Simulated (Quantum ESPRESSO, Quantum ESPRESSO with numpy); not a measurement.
# Calculated records

```json
{"subject": "Band extrema and thermoelectric coefficients of KI", "lattice_ang": [[4.121, 0.0, 0.0], [0.0, 4.121, 0.0], [0.0, 0.0, 4.121]], "atoms": [["K", 0.0, 0.0, 0.0], ["I", 0.5, 0.5, 0.5]], "method": "DFT LDA, scalar-relativistic, plane waves, PseudoDojo norm-conserving pseudopotentials", "program": "Quantum ESPRESSO 7.5 and Quantum ESPRESSO with numpy post-processing", "settings_of_one_run": "cutoff 72 Ry, 6×6×6 k-mesh, fixed occupations, SCF threshold 1.00e-11 Ry", "cost": "6 runs, 2.6 min in all on 4 MPI ranks of Arm Neoverse V1, shared host (the runs of this entry)", "notes": "The order of the valleys is fragile: by their volume potentials in LDA the M valley drops below the Γ valley at a volume change of about -4.6 %. Semilocal functionals usually give gaps that are too small, and light masses that are too light along with them. Spin–orbit coupling is left out, which can shift and split bands of the heavier elements.", "results": {"gap": "3.318 eV, indirect", "valence_band_maximum": "M", "conduction_band_minimum": "Γ", "electron_masses_m": "0.261, 0.261, 0.261", "hole_masses_m": "0.285, 2.04, 2.04", "hole_valleys": "3", "seebeck_coefficient_at_300_k_n_type_1e19_cm_minus3_x_y_z": "-147, -147, -147 µV/K", "seebeck_coefficient_at_300_k_p_type_1e19_cm_minus3_x_y_z": "406, 406, 406 µV/K"}}
```

[Launcher and loader lines and one remark on files are left out of these logs.]

[Logs are printed without paths, hosts, clocks, repeated set-up lines and the standing remarks that a program may print on its own settings, such as how far it seeks lower states.]

[Hosts, paths, dates, database ids (printed as entryN), source tags and the programs' standing remarks are cut or masked in the printed files.]
